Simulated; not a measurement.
# Bands by layer and vacuum level of bilayer T-TiS2, part 2 of 3

Wanted: the bands by layer, the work function or ionisation potential, and valence spectra of bilayer T-TiS2.

DFT, PBEsol, plane-wave PAW, default files, scalar-relativistic.

So far, work function, upper face (eV): step 3 (relaxing the atoms) 5.83.

**4. Bands by layer (continued)**

A(k,E), total over k along the path and E. Zero: Fermi level.

Values in eV⁻¹, 12 rows by 16 columns, each cell a mean:
```
1.02 1.30 1.56 1.51 1.16 0.62 0.38 0.47 0.92 1.25 1.00 0.83 0.76 0.79 0.94 0.99
3.95 3.83 3.56 3.19 2.82 2.10 1.58 1.83 2.76 3.25 3.20 3.18 3.20 3.32 3.63 3.93
1.76 1.92 2.15 2.37 2.86 3.79 4.22 4.04 2.96 2.00 1.43 1.11 1.04 1.72 2.01 1.78
0.29 0.32 0.40 0.63 1.24 2.57 4.88 3.83 1.83 1.36 1.38 1.59 1.65 0.90 0.37 0.29
0.35 0.47 1.30 1.98 2.75 3.15 1.05 2.05 3.21 2.98 2.38 2.02 1.86 1.02 0.46 0.35
2.69 2.72 2.15 2.49 2.50 1.28 1.32 1.24 1.86 1.48 2.13 2.43 2.44 3.08 2.82 2.67
3.35 3.69 3.99 3.28 2.76 2.95 3.44 3.25 2.70 3.44 2.99 3.42 3.81 3.93 3.91 3.37
2.56 2.43 2.63 3.06 2.47 1.77 1.12 1.39 2.24 2.65 2.66 1.80 1.51 1.56 2.25 2.60
3.53 3.13 2.45 1.57 1.20 0.86 0.80 0.81 1.03 1.47 2.14 1.78 1.35 1.48 2.34 3.46
0.43 0.45 0.34 0.27 0.36 0.69 0.84 0.79 0.50 0.30 0.43 1.35 1.78 1.71 1.08 0.45
0.13 0.13 0.11 0.09 0.09 0.10 0.11 0.11 0.09 0.09 0.11 0.17 0.23 0.20 0.15 0.13
0.07 0.07 0.06 0.05 0.05 0.05 0.05 0.05 0.05 0.05 0.06 0.07 0.08 0.08 0.07 0.07
```
Columns: k along the path (Å⁻¹) from 0 to 2.90; rows upwards: E (eV) from -7.7 to 2.87.

A(k,E), top over k along the path and E. Zero: Fermi level.

Values in eV⁻¹, 12 rows by 16 columns, each cell a mean:
```
0.44 0.55 0.64 0.60 0.46 0.23 0.14 0.17 0.36 0.51 0.43 0.36 0.34 0.35 0.40 0.43
1.76 1.70 1.54 1.32 1.13 0.79 0.56 0.67 1.09 1.35 1.40 1.46 1.50 1.54 1.64 1.75
0.77 0.82 0.91 0.99 1.17 1.52 1.71 1.62 1.18 0.79 0.57 0.44 0.42 0.69 0.84 0.78
0.12 0.12 0.15 0.23 0.43 0.87 1.57 1.26 0.63 0.49 0.52 0.61 0.63 0.35 0.14 0.12
0.12 0.16 0.41 0.62 0.89 1.00 0.34 0.65 1.03 0.96 0.77 0.64 0.59 0.33 0.16 0.12
0.87 0.87 0.69 0.83 0.80 0.43 0.46 0.43 0.60 0.48 0.70 0.82 0.83 1.02 0.91 0.87
1.14 1.28 1.32 1.05 0.93 1.05 1.24 1.17 0.94 1.13 0.96 1.10 1.22 1.27 1.34 1.15
0.88 0.76 0.93 1.10 0.92 0.67 0.43 0.53 0.84 0.97 0.99 0.63 0.51 0.51 0.68 0.88
0.94 0.89 0.66 0.43 0.37 0.30 0.29 0.29 0.33 0.43 0.59 0.55 0.45 0.49 0.71 0.92
0.11 0.12 0.09 0.08 0.11 0.21 0.26 0.24 0.15 0.09 0.12 0.35 0.47 0.44 0.27 0.12
0.04 0.04 0.03 0.03 0.03 0.03 0.04 0.04 0.03 0.03 0.03 0.05 0.06 0.06 0.04 0.04
0.02 0.02 0.02 0.02 0.02 0.02 0.02 0.02 0.02 0.02 0.02 0.02 0.02 0.02 0.02 0.02
```
Columns: k along the path (Å⁻¹) from 0 to 2.90; rows upwards: E (eV) from -7.7 to 2.87.

A(k,E), middle over k along the path and E. Zero: Fermi level.

Values in eV⁻¹, 12 rows by 16 columns, each cell a mean:
```
0.14 0.21 0.28 0.30 0.25 0.16 0.10 0.12 0.21 0.23 0.15 0.10 0.08 0.10 0.14 0.13
0.44 0.42 0.47 0.54 0.57 0.52 0.46 0.50 0.59 0.54 0.39 0.26 0.20 0.23 0.34 0.43
0.22 0.28 0.33 0.38 0.53 0.76 0.80 0.80 0.59 0.41 0.30 0.22 0.19 0.34 0.32 0.22
0.06 0.07 0.09 0.17 0.38 0.82 1.74 1.30 0.56 0.38 0.33 0.38 0.40 0.20 0.08 0.06
0.10 0.15 0.47 0.73 0.98 1.16 0.36 0.75 1.15 1.05 0.85 0.73 0.69 0.35 0.15 0.10
0.95 0.98 0.76 0.84 0.90 0.42 0.40 0.38 0.67 0.52 0.73 0.79 0.77 1.05 1.01 0.94
1.07 1.13 1.35 1.18 0.91 0.85 0.95 0.91 0.82 1.18 1.07 1.22 1.36 1.38 1.22 1.08
0.80 0.90 0.76 0.85 0.63 0.44 0.27 0.34 0.56 0.70 0.69 0.54 0.50 0.54 0.89 0.83
1.65 1.35 1.13 0.71 0.46 0.27 0.21 0.23 0.36 0.61 0.96 0.67 0.46 0.51 0.93 1.61
0.20 0.22 0.15 0.11 0.15 0.27 0.32 0.31 0.20 0.12 0.19 0.64 0.84 0.83 0.54 0.22
0.05 0.05 0.04 0.03 0.03 0.03 0.04 0.04 0.03 0.03 0.04 0.07 0.10 0.09 0.07 0.05
0.03 0.03 0.02 0.02 0.02 0.02 0.02 0.02 0.02 0.02 0.02 0.03 0.03 0.03 0.03 0.03
```
Columns: k along the path (Å⁻¹) from 0 to 2.90; rows upwards: E (eV) from -7.7 to 2.87.

Peaks of A(k,E) at the labelled points: for each region the eleven nearest the zero at most, each over 6 % of that point's highest, and the highest may be left out; weight and spread sum the levels within three half widths or 0.3 eV, so near peaks share levels. Peaks of the spectral function, the first 40 of 62 rows:

```
point  weight on  E (eV)  A (1/eV)  weight near the peak  rms spread of levels (eV)
    K      total   -4.54     5.201                     6                      0.239
    K      total    -4.2     5.236                     6                      0.239
    K      total   -2.52     5.464                     6                      0.253
    K      total    1.08     4.032                     4                      0.229
    K      total    1.58       5.4                     6                      0.281
    K        top    -4.2     1.921                 1.757                      0.217
    K        top   -2.54     1.793                  1.99                       0.26
    K        top    -2.3     1.707                 1.626                      0.168
    K        top    1.08     1.785                 1.773                      0.229
    K        top    1.58     2.395                 2.668                      0.281
    K     middle   -4.58      2.88                 2.151                      0.133
    K     middle    -2.4     2.006                 2.018                      0.236
    K     middle    1.08     0.461                 0.452                      0.229
    K     middle    1.56     0.609                 0.662                      0.279
    Γ      total    -5.3     1.716                     1                          0
    Γ      total   -4.18     1.848                     1                          0
    Γ      total   -2.92      6.45                     4                      0.025
    Γ      total   -1.94     2.026                     1                          0
    Γ      total   -0.02      6.78                     9                      0.306
    Γ      total     0.4     7.722                     8                      0.245
    Γ      total    1.04     2.702                     2                      0.212
    Γ      total    1.46     2.284                     2                      0.212
    Γ        top    -5.3     0.524                   0.3                          0
    Γ        top   -4.18     0.733                 0.405                          0
    Γ        top   -2.92     2.337                  1.45                      0.025
    Γ        top   -1.94     0.704                 0.345                          0
    Γ        top    0.02     2.082                 3.201                      0.308
    Γ        top     0.4     3.236                 2.872                      0.236
    Γ        top    1.04     1.052                 0.715                      0.211
    Γ        top    1.46     0.776                 0.715                      0.211
    Γ     middle    -5.3     0.668                   0.4                          0
    Γ     middle   -4.18     0.381                  0.19                          0
    Γ     middle   -2.92     1.774                 1.098                      0.025
    Γ     middle   -1.94     0.617                 0.309                          0
    Γ     middle   -0.08     2.675                 2.594                      0.251
    Γ     middle    1.06       0.6                 0.569                      0.204
    Γ     middle    1.48     0.731                 0.569                      0.204
    M      total   -5.46     3.292                     2                      0.025
    M      total    -4.5     2.029                     2                      0.298
    M      total   -3.92     2.113                     2                      0.298
```

The DOS has structure finer than the step of the table below, so its rows give means over 1 eV, whole bins alone (the curve runs from -15.7 to 2.62 eV). Peaks (eV: height): total -12.0: 12.8, -4.0: 6.51, -2.9: 14.2, 1.5: 12.5; S 3p -4.0: 4.79, -2.9: 9.02, -2.3: 4.30, -1.7: 4.62; Ti 3d -2.9: 4.76, 0.6: 4.85, 1.5: 10.6; S 3s -12.0: 11.4; Ti 4s -13.4: 0.497, -13.0: 0.514, -12.7: 0.422, -4.9: 0.275.

* holds the states left over by the projection beside any projected weight of its own. DOS against E, zero at the Fermi level; means over each step; values in states/eV/cell:

```
E (eV)   total     S 3p    Ti 3d    S 3s    Ti 4s  Ti 4p*
   -15       0        0        0       0        0       0
   -14   0.299  0.00456   7.0e-4   0.178    0.115  7.3e-4
   -13    1.84   0.0549   0.0371    1.33    0.408  0.0112
   -12    5.86   0.0945    0.443    5.12    0.155  0.0392
   -11  2.6e-4        0   1.9e-5  2.3e-4   6.9e-7  2.3e-6
   -10       0        0        0       0        0       0
    -9       0        0        0       0        0       0
    -8       0        0        0       0        0       0
    -7       0        0        0       0        0       0
    -6  0.0573   0.0393  0.00992  6.0e-4  0.00706  4.7e-4
    -5    3.43     2.54    0.572  0.0628    0.209  0.0437
    -4    4.55     3.33    0.818   0.149    0.166  0.0831
    -3    7.58     5.02     2.24   0.129   0.0802   0.122
    -2    4.97     3.86    0.861   0.123   0.0350  0.0949
    -1    3.00     2.48    0.430  0.0354  0.00588  0.0515
     0    1.84    0.593     1.16  0.0278   0.0165  0.0450
     1    5.44    0.993     4.29  0.0283   0.0258  0.0987
     2    5.13    0.831     4.17  0.0158   0.0664  0.0496
```

This run's widths, added to any smearing of the DOS itself: Gaussian 0.45 eV, Lorentzian 0.05 eV plus 0.05 an eV of depth. Table of intensity by binding energy, zero at the Fermi level; values in % of the maximum within 13 eV:

```
binding energy (eV)  21.2 eV  60 eV  400 eV  1486.7 eV  8047.8 eV
                 -1    0.588  0.562   0.725      0.440      0.202
                  0     4.95   4.85    5.14       2.53      0.720
                  1     29.5   24.6    34.3       17.9       4.61
                  2     51.1   45.1    58.6       30.9       9.20
                  3     90.1   89.4    90.6       43.4       11.8
                  4     47.7   43.9    55.1       29.9       10.6
                  5     30.8   25.6    35.6       20.0       7.09
                  6     2.97   2.70    3.71       2.33       1.13
                  7    0.840  0.939    1.42       1.18      0.846
                  8    0.443  0.699    1.22       1.30       1.12
                  9    0.280  0.781    1.58       1.95       1.85
                 10    0.194   1.33    2.95       3.98       3.91
                 11        -   4.59    10.5       14.6       14.5
                 12        -   30.1    69.6       97.7       97.6
                 13        -   10.1    27.3       39.6       40.3
                 14        -   2.56    7.24       10.6       10.9
                 15        -  0.828    2.11       3.01       3.04
```

Maxima picked by a test of local sharpness, so broad peaks and shoulders can be missing; peaks within 0.45 eV of a curve's cut are left out. Valence peaks, by row:

```
photon energy (eV)  binding energy (eV)  height (% of the maximum within 13 eV)  main shell  its share (%)
              21.2                 3.95                                   47.89        S 3p          63.43
              21.2                 2.85                                     100       Ti 3d          50.87
              21.2                 1.65                                    50.7        S 3p          69.59
                60                12.05                                   30.62        S 3s          69.32
                60                 3.95                                   44.13       Ti 3d          54.66
                60                 2.85                                     100       Ti 3d          70.53
               400                 12.1                                   71.06        S 3s          92.51
               400                    4                                    55.3        S 3p          75.46
               400                 2.85                                     100        S 3p          67.28
               400                  1.6                                   59.35        S 3p          81.86
              1487                 12.1                                     100        S 3s          97.64
              1487                    4                                   29.99        S 3p          75.76
              1487                 2.85                                   47.63        S 3p          78.27
              1487                 1.65                                   31.39        S 3p          85.08
              8048                 12.1                                     100        S 3s          98.41
              8048                    4                                   10.61        S 3p          46.62
              8048                  2.8                                   12.94        S 3p          62.85
```

From the Fermi level. Table of planar mean, electrostatic potential by z:

```
z (Å)  planar mean, electrostatic potential (eV)
    0                                       5.82
    1                                       5.82
    2                                       5.82
    3                                       5.82
    4                                       5.82
    5                                       5.82
    6                                       5.64
    7                                       1.09
    8                                      -6.79
    9                                      -9.09
   10                                      -6.66
   11                                      -2.66
   12                                       3.60
   13                                      -6.36
   14                                      -7.65
   15                                      -6.70
   16                                      -5.56
   17                                       4.74
   18                                       5.78
   19                                       5.82
   20                                       5.82
   21                                       5.82
   22                                       5.82
   23                                       5.82
```

Shapes are the site's partial DOS without matrix elements, which overweights lines from ligand s bands. The intensity by emission energy less the core level's binding energy, zero at the Fermi level; read off at these points; values in % of the unpolarised maximum:

```
emission energy less the core level's binding energy (eV)  S K-beta  S K-beta, E along x  S K-beta, E along y  S K-beta, E along z  S L2,3  Ti L-alpha
                                                   -15.50     0.385                0.372                0.372                0.412    1.81       0.304
                                                   -15.00     0.448                0.427                0.427                0.488    2.65       0.397
                                                   -14.50     0.546                0.512                0.512                0.614    4.41       0.554
                                                   -14.00     0.722                0.659                0.659                0.849    9.08       0.857
                                                   -13.50      1.03                0.916                0.916                 1.25    19.0        1.54
                                                   -13.00      1.43                 1.27                 1.27                 1.77    34.7        3.30
                                                   -12.50      1.83                 1.58                 1.58                 2.33    68.6        7.92
                                                   -12.00      1.84                 1.53                 1.53                 2.48    98.2        12.0
                                                   -11.50      1.39                 1.19                 1.19                 1.79    38.7        5.77
                                                   -11.00      1.13                 1.04                 1.04                 1.30    12.6        2.23
                                                   -10.50      1.10                 1.06                 1.06                 1.17    6.02        1.21
                                                   -10.00      1.18                 1.17                 1.17                 1.20    3.54       0.843
                                                    -9.50      1.34                 1.34                 1.34                 1.32    2.34       0.695
                                                    -9.00      1.57                 1.59                 1.59                 1.53    1.66       0.650
                                                    -8.50      1.90                 1.94                 1.94                 1.83    1.25       0.670
                                                    -8.00      2.38                 2.44                 2.44                 2.26   0.979       0.750
                                                    -7.50      3.10                 3.19                 3.19                 2.92   0.794       0.905
                                                    -7.00      4.29                 4.44                 4.44                 3.99   0.668        1.19
                                                    -6.50      6.49                 6.76                 6.76                 5.95   0.589        1.75
                                                    -6.00      11.5                 12.1                 12.1                 10.3   0.575        3.21
                                                    -5.50      25.3                 26.7                 26.7                 22.5   0.919        9.58
                                                    -5.00      47.8                 49.2                 49.2                 44.9    1.96        22.1
                                                    -4.50      61.8                 66.2                 66.2                 53.2    2.49        26.5
                                                    -4.00      69.4                 73.1                 73.1                 62.0    4.33        35.3
                                                    -3.50      72.4                 73.6                 73.6                 70.0    2.99        39.9
                                                    -3.00      95.3                 98.0                 98.0                 89.9    3.04        86.5
                                                    -2.88      99.4                  102                  102                 93.8    3.53        98.5
                                                    -2.78      99.7                  102                  102                 95.0    3.84        97.8
                                                    -2.50      90.4                 90.1                 90.1                 91.0    3.72        63.4
                                                    -2.00      80.4                 77.9                 77.9                 85.4    2.96        35.7
                                                    -1.50      75.5                 70.6                 70.6                 85.1    2.25        29.6
                                                    -1.00      51.8                 45.3                 45.3                 64.8   0.923        18.4
                                                    -0.50      30.5                 25.0                 25.0                 41.5   0.481        10.3
                                                     0.00      13.9                 11.7                 11.7                 17.9   0.243        5.66
                                                     0.50      6.75                 6.03                 6.03                 8.07   0.143        1.57
                                                     1.00      4.27                 3.93                 3.93                 4.92   0.124       0.967
```

Sums over each group's atoms; left-over states aren't shared out by site. Site centres, by row:

```
       group  element  shell  occupied states  centre of occupied part (eV)  centre up to the window's top (eV)
     layer 1        S     3s            1.783                        -11.57                              -11.48
     layer 1        S     3p            4.443                        -2.877                              -2.426
     layer 2       Ti     4s           0.5903                        -9.191                              -8.307
     layer 2       Ti     3d            2.749                        -3.767                             -0.5742
     layer 3        S     3s            1.781                        -11.69                              -11.54
     layer 3        S     3p            4.439                        -3.119                              -2.678
other layers        S     3s            3.564                        -11.63                              -11.51
other layers        S     3p            8.881                        -2.998                              -2.551
other layers       Ti     4s           0.5903                        -9.191                              -8.307
other layers       Ti     3d            2.749                        -3.767                             -0.5742
```

Shapes are the site's partial DOS without matrix elements, which overweights lines from ligand s bands. Emission peaks, by row:

```
               line  energy (eV)  height (%)
           S K-beta         -2.8         100
S K-beta, E along x           -4       73.21
S K-beta, E along x        -2.85       102.7
S K-beta, E along y           -4       73.21
S K-beta, E along y        -2.85       102.7
S K-beta, E along z        -2.75       95.11
S K-beta, E along z         -1.5       85.27
             S L2,3       -12.05         100
         Ti L-alpha       -12.05       12.18
         Ti L-alpha        -2.85         100
```

Run time: 14 s on 4 threads of Intel Xeon at 2.70GHz, shared host (SCF, states at listed k-points, fields at the nuclei and DOS, PBEsol, TiS2, 6 atoms, k-mesh 12×12×1, cutoff 420 eV).

[end of part 2 of 3]

[Logs are printed without paths, hosts, clocks, repeated set-up lines and the standing remarks that a program may print on its own settings, such as how far it seeks lower states.]

[Hosts, paths, dates, database ids (printed as entryN), source tags and the programs' standing remarks are cut or masked in the printed files.]

[Maps of the electrostatic potential energy from the program leave out the sawtooth potential of an applied field or a dipole correction, so their vacuum need not be flat; work functions include it.]
